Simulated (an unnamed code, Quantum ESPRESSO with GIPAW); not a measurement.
# 19F and 17O NMR of KSO2F, calculated, part 2 of 2

Wanted: NMR shieldings and quadrupolar couplings for each site of KSO2F.

Quantum ESPRESSO with GIPAW; PBEsol.

So far. Step 3 (Shieldings): In this run the largest span is that of F (site symmetry m), with principal values -140.7, -114.6 and 305.1 ppm. On F the most shielded direction lies 5° off its short bond to S: a field along the bond can't mix the bonding orbital with those across it, so the paramagnetic term is smallest there.

## (4) Field gradients

Level of this step: DFT, PBEsol, plane-wave PAW, default files, scalar-relativistic, field gradients (unnamed code).

17O, 39K and 33S have a quadrupole moment, which couples to the field gradient and broadens the lines. The gradient is a property of the ground-state density and needs no response; it is taken from a second code that counts the whole PAW charge. C_Q = eQV_zz/h, with Q = -0.02558 barn for 17O, 0.0603 barn for 39K, -0.0694 barn for 33S.

This step: DFT, PBEsol, plane-wave PAW, default files (PAW set soft_2), scalar-relativistic, field gradients (unnamed code), on the same atoms.

Contents of input.yaml:

```yaml
crystal:
  lattice:
    - [4.584899973, 0.0, 0.0103686583]
    - [0.0, 5.7312351656, 0.0]
    - [-2.0721169152, 0.0, 6.5970161069]
  atoms:
    - { symbol: K, position: [0.1606201155, 0.25, 0.2928538702] }
    - { symbol: K, position: [0.8393798845, 0.75, 0.7071461298] }
    - { symbol: S, position: [0.3994015637, 0.25, 0.8224764413] }
    - { symbol: S, position: [0.6005984363, 0.75, 0.1775235587] }
    - { symbol: F, position: [0.8061375138, 0.25, 0.8846847018] }
    - { symbol: F, position: [0.1938624862, 0.75, 0.1153152982] }
    - { symbol: O, position: [0.666735572, 0.5371833999, 0.3047086025] }
    - { symbol: O, position: [0.333264428, 0.0371833999, 0.6952913975] }
    - { symbol: O, position: [0.333264428, 0.4628166001, 0.6952913975] }
    - { symbol: O, position: [0.666735572, 0.9628166001, 0.3047086025] }
kpoints:
  mp_grid: { grid: [4, 3, 3] }
scf:
  occupations: { method: fixed }
hamiltonian:
  xc: pbesol
output:
  forces: false
  stress: false
  efg: { quadrupole_moments_barn: { K: 0.0603, S: -0.0694, O: -0.02558 } }
```

Command:

```console
$ dft run input.yaml --threads 4 --pin off --max-ram 8192MiB --backend cpu --events-out ev --progress --plain --runs-dir out
```

What it wrote:

```text
[... set-up, SCF cycles and energies left out ...]
--- PAW observables at the nuclei: V_zz in 10²¹ V/m², potentials from the cell's mean, atoms counted from 1 ---
  atom   1  K  V_zz =    -0.923893   η = 0.0018   by run symmetry: allowed   C_q = -1.3471 MHz
  atom   2  K  V_zz =    -0.923893   η = 0.0018   by run symmetry: allowed   C_q = -1.3471 MHz
  atom   3  S  V_zz =   -20.536490   η = 0.7158   by run symmetry: allowed   C_q = +34.4620 MHz
  atom   4  S  V_zz =   -20.536490   η = 0.7158   by run symmetry: allowed   C_q = +34.4620 MHz
  atom   5  F  V_zz =   +16.163123   η = 0.0403   by run symmetry: allowed
  atom   6  F  V_zz =   +16.163123   η = 0.0403   by run symmetry: allowed
  atom   7  O  V_zz =    +9.249208   η = 0.6200   by run symmetry: allowed   C_q = -5.7208 MHz
  atom   8  O  V_zz =    +9.249208   η = 0.6200   by run symmetry: allowed   C_q = -5.7208 MHz
  atom   9  O  V_zz =    +9.249208   η = 0.6200   by run symmetry: allowed   C_q = -5.7208 MHz
  atom  10  O  V_zz =    +9.249208   η = 0.6200   by run symmetry: allowed   C_q = -5.7208 MHz
[the lines on potentials at the nuclei are left out]
```

The job ended after 1.3 s (4 threads of Intel Xeon Platinum 8375C at 2.90GHz (Ice Lake), shared host; peak memory 0.73 GiB; 4.3 s of CPU time).

The same from gipaw.x, job efg, which warns that it leaves out the neighbours' augmentation charge. V_zz in 10²¹ V/m²:

| site | unnamed code | gipaw.x | η_Q, first | η_Q, second |
| --- | --- | --- | --- | --- |
| K | -0.924 | -0.977 | 0.00 | 0.01 |
| S | -20.536 | -20.691 | 0.72 | 0.74 |
| F | 16.163 | 16.241 | 0.04 | 0.04 |
| O | 9.249 | 8.755 | 0.62 | 0.67 |

Gradients over 0.05 agree within 6 %.

The coupling of 33S on S (spin 3/2, C_Q 34.46 MHz) is strong: ν_Q = 3C_Q/[2I(2I−1)] reaches 56 % of the Zeeman splitting at 9.4 T. Second-order theory fails there; such lines are recorded static at high field, or by NQR.

## (5) NMR parameters by site

Covalently bonded atoms count as neighbours within 1.18 times the sum of their radii. Otherwise a cation's neighbours lie within 1.2 times its shortest bond (1.3 for large cations, each anion's radius taken off where they differ), and an anion's are the cations that count it.

| site | atom no. | atoms in cell | surroundings | bonds (Å) | σ_iso (ppm) | C_Q (MHz) | η_Q |
| --- | --- | --- | --- | --- | --- | --- | --- |
| K | 1 | 2 | KF3O6 | 2.81 to 3.14 | 1200.6 | -1.35 | 0.00 |
| S | 3 | 2 | SFO2 | 1.48 to 1.78 | -169.4 | 34.5 | 0.72 |
| F | 5 | 2 | bound to SK3 | 1.78 to 3.14 | 16.6 | - | - |
| O | 7 | 4 | non-bridging on S; 4 neighbours | 1.48 to 2.92 | -38.3 | -5.72 | 0.62 |

Simulated spectrum: 19F MAS at 40 kHz, 20 T (801.6 MHz), lines broadened by 2 ppm; the axis counts ppm from the isotropic position of F, as −Δσ; rigid lattice, with dipolar and J couplings left out. Its lines over 1.5 % of the strongest:

| offset (ppm) | area |
| --- | --- |
| 249.5 | 0.02 |
| 199.6 | 0.08 |
| 149.7 | 0.41 |
| 99.8 | 1.00 |
| 49.9 | 0.67 |
| 0.0 | 0.40 |
| -49.9 | 0.15 |
| -99.8 | 0.41 |
| -149.7 | 0.29 |
| -199.6 | 0.31 |
| -249.5 | 0.15 |
| -299.4 | 0.06 |
| -349.3 | 0.02 |

Spinning sidebands lie 49.9 ppm apart.

Simulated spectrum: 17O fast MAS, 18.8 T (108.6 MHz), central transition to second order, lines broadened by 1.5 ppm; the axis counts ppm from the isotropic position of O, as −Δσ; rigid lattice, with dipolar and J couplings and satellite transitions left out.

offset (ppm), intensity and a bar:
```
      6.9       0.00 
      5.0       0.00 
      3.2       0.00 
      1.4       0.01 
     -0.3       0.07 ##
     -2.1       0.32 ##########
     -4.0       0.36 ###########
     -5.6       0.39 ############
     -7.5       0.42 #############
     -9.3       0.46 ##############
    -11.0       0.51 ###############
    -12.8       0.60 ##################
    -14.6       0.77 #######################
    -15.6       0.89 ###########################
    -16.5       0.82 #########################
    -18.2       0.70 #####################
    -20.0       0.69 #####################
    -21.8       0.76 #######################
    -23.5       1.00 ##############################
    -25.3       0.49 ###############
    -27.2       0.36 ###########
    -28.8       0.32 ##########
    -30.7       0.29 #########
    -32.5       0.26 ########
    -34.3       0.24 #######
    -36.0       0.22 #######
    -37.9       0.11 ###
    -39.7       0.09 ###
    -41.4       0.08 ##
    -43.2       0.07 ##
    -45.0       0.01 
    -46.7       0.00 
    -48.5       0.00 
    -50.4       0.00 
    -52.1       0.00
```

Most prominent maxima (ppm: height): -15.6: 0.89, -23.5: 1.00.

## (6) Other settings and structures

Each row names what was changed: another q tests the long-wave limit; another mesh tests the sampling of the zone.

Changes of σ_iso (ppm) against the run above (PBEsol, cutoffs 55 and 330 Ry, mesh 4×3×3).

| run | f-sum miss | K | S | F | O |
| --- | --- | --- | --- | --- | --- |
| q_gipaw 0.03 | 0.0096 | -0.2 | +0.5 | +0.1 | +0.1 |
| mesh 5×4×4 | 0.0094 | -0.2 | -0.3 | -0.1 | -0.4 |

The largest move is +0.5 ppm, on S, from q_gipaw 0.03.

## (7) What goes wrong with a poor setting

One more run, with a slip of the kind that is easily made.

Contents of scf.in:

```
&control
  calculation = 'scf'
  prefix = 'x'
  outdir = './tmp/'
  pseudo_dir = './'
/
&system
  ibrav = 0
  nat = 10
  ntyp = 4
  ecutwfc = 55
  ecutrho = 330
  nbnd = 34
/
&electrons
  conv_thr = 1.0d-05
  mixing_beta = 0.7
  electron_maxstep = 100
/
ATOMIC_SPECIES
  K 39.098 K.pbesol-spn-kjpaw_psl.1.0.0-gipaw.UPF
  S 32.060 S.pbesol-n-kjpaw_psl.1.0.0-gipaw.UPF
  F 18.998 F.pbesol-n-kjpaw_psl.1.0.0-gipaw.UPF
  O 15.999 O.pbesol-n-kjpaw_psl.1.0.0-gipaw.UPF
CELL_PARAMETERS angstrom
  4.58489997 0.00000000 0.01036866
  0.00000000 5.73123517 -0.00000000
  -2.07211692 -0.00000000 6.59701611
ATOMIC_POSITIONS crystal
  K 0.16062012 0.25000000 0.29285387
  K 0.83937988 0.75000000 0.70714613
  S 0.39940156 0.25000000 0.82247644
  S 0.60059844 0.75000000 0.17752356
  F 0.80613751 0.25000000 0.88468470
  F 0.19386249 0.75000000 0.11531530
  O 0.66673557 0.53718340 0.30470860
  O 0.33326443 0.03718340 0.69529140
  O 0.33326443 0.46281660 0.69529140
  O 0.66673557 0.96281660 0.30470860
K_POINTS automatic
  4 3 3 1 1 1
```

Command:

```console
$ mpirun -np 4 pw.x -nk 4 -in scf.in > scf.out
```

This SCF reached its threshold; then the response:

Contents of nmr.in:

```
&inputgipaw
  job = 'nmr'
  prefix = 'x'
  tmp_dir = './tmp/'
  restart_mode = 'from_scratch'
  verbosity = 'low'
  q_gipaw = 0.01
  spline_ps = .true.
  conv_threshold = 1.0d-11
  use_nmr_macroscopic_shape = .false.
  pawproj(1) = .true.
  pawproj(2) = .true.
  pawproj(3) = .true.
  pawproj(4) = .true.
/
```

Command:

```console
$ mpirun -np 4 gipaw.x -in nmr.in > nmr.out
```

What it wrote:

```text
[banner, memory and clock lines left out]
[a note of our patched build left out]

     Parallelizing q-star over 1 images

     IMPORTANT: XC functional enforced from input :
     Exchange-correlation= PBESOL
                           (   1   4  10   8   0   0   0)
     Any further DFT definition will be discarded
     Please, verify this is what you really want

     Check: negative core charge=   -0.000003
[...]
projs nearly linearly dependent: l=0  n1,n2= 1, 2  s=  0.99583929
[...]
alpha_pv=     54.3852 eV

     spline_ps is .false., expect some extrapolation errors

     q-space interpolation up to    66.00 Rydberg

     GIPAW job: nmr
     NMR macroscopic correction: no
[...]
Computing the magnetic susceptibility     isolve=0    ethr=  0.1000E-10
     Starting from scratch
     k-point #    1 of    12      pool #  1
[...]
End of magnetic susceptibility calculation

     f-sum rule (1st term):
           -65.7781          0.0000         -0.0285
[...]
K       1    anisotropy:     18.39    eta:    0.8299
[...]
Atom  2  K   pos: (  0.519788  0.937516  1.019378)  Total sigma:        1200.67
[...]
Atom  3  S   pos: (  0.027688  0.312505  1.184326)  Total sigma:        -169.28
[...]
S       3    anisotropy:   -284.55    eta:    0.5359
[...]
Atom  4  S   pos: (  0.520366  0.937516  0.256789)  Total sigma:        -169.28
[...]
Atom  5  F   pos: (  0.406309  0.312505  1.274755)  Total sigma:          16.71
[...]
F       5    anisotropy:    432.73    eta:    0.0897
[...]
Atom  6  F   pos: (  0.141746  0.937516  0.166360)  Total sigma:          16.71
[...]
Atom  7  O   pos: (  0.529023  0.671490  0.439939)  Total sigma:         -38.38
[...]
O       7    anisotropy:   -212.61    eta:    0.4579
[...]
Atom  8  O   pos: (  0.019032  0.046480  1.001176)  Total sigma:         -38.38
[...]
Atom  9  O   pos: (  0.019032  0.578530  1.001176)  Total sigma:         -38.38
[...]
Atom 10  O   pos: (  0.529023  1.203541  0.439939)  Total sigma:         -38.38
[...]
```

The run ends without an error, but the fault (a loose SCF threshold) moves σ_iso of S by +0.1 ppm (both without the shape term); the f-sum rule is missed by 0.0071 electrons. Here the result hardly suffers, which can't be known without the sound run. Errors of the ground-state wavefunctions pass into the induced current.

## (8) Summary of results

```yaml
19f_shielding_without_shape_term: 16.6 ppm
17o_shielding_without_shape_term: -38.3 ppm
17o_size_of_c_q: 5.72 MHz
39k_shielding_without_shape_term: 1200.6 ppm
39k_size_of_c_q: 1.35 MHz
33s_shielding_without_shape_term: -169.4 ppm
33s_size_of_c_q: 34.46 MHz
```

19F has one site (bound to SK3), with isotropic shielding 16.6 ppm (shape term left out). A shift needs a reference, δ = σ_ref − σ, fixed on measured compounds; for 19F of this kind at this level too few were at hand, or they scattered too widely about a line, so none is given. Going to mesh 5×4×4 changes no isotropic shielding by more than 0.43 ppm, so the main run is converged in that respect. A higher cutoff was not carried through on these files. In PBE checks against another PAW code, field gradients made this way came out 2 to 6 % larger on O (three silicas and corundum) and 10 % smaller on Al (corundum alone). This build of gipaw.x prints that it is not audited and that its numbers are no references by themselves. It also reports spline_ps as false although the input sets it; why was not traced.

[Banner, clock, file and message-heading lines were taken out of the pw.x and gipaw.x logs.]

[Logs are printed without paths, hosts, clocks, repeated set-up lines and the standing remarks that a program may print on its own settings, such as how far it seeks lower states.]

[Hosts, paths, dates, database ids (printed as entryN), source tags and the programs' standing remarks are cut or masked in the printed files.]

[Where no reference line passes its bar on scatter, no shift is given, so a measured shift of this compound may stand uncompared.]

[This study's Quantum ESPRESSO runs used a patched development version (8.0dev).]
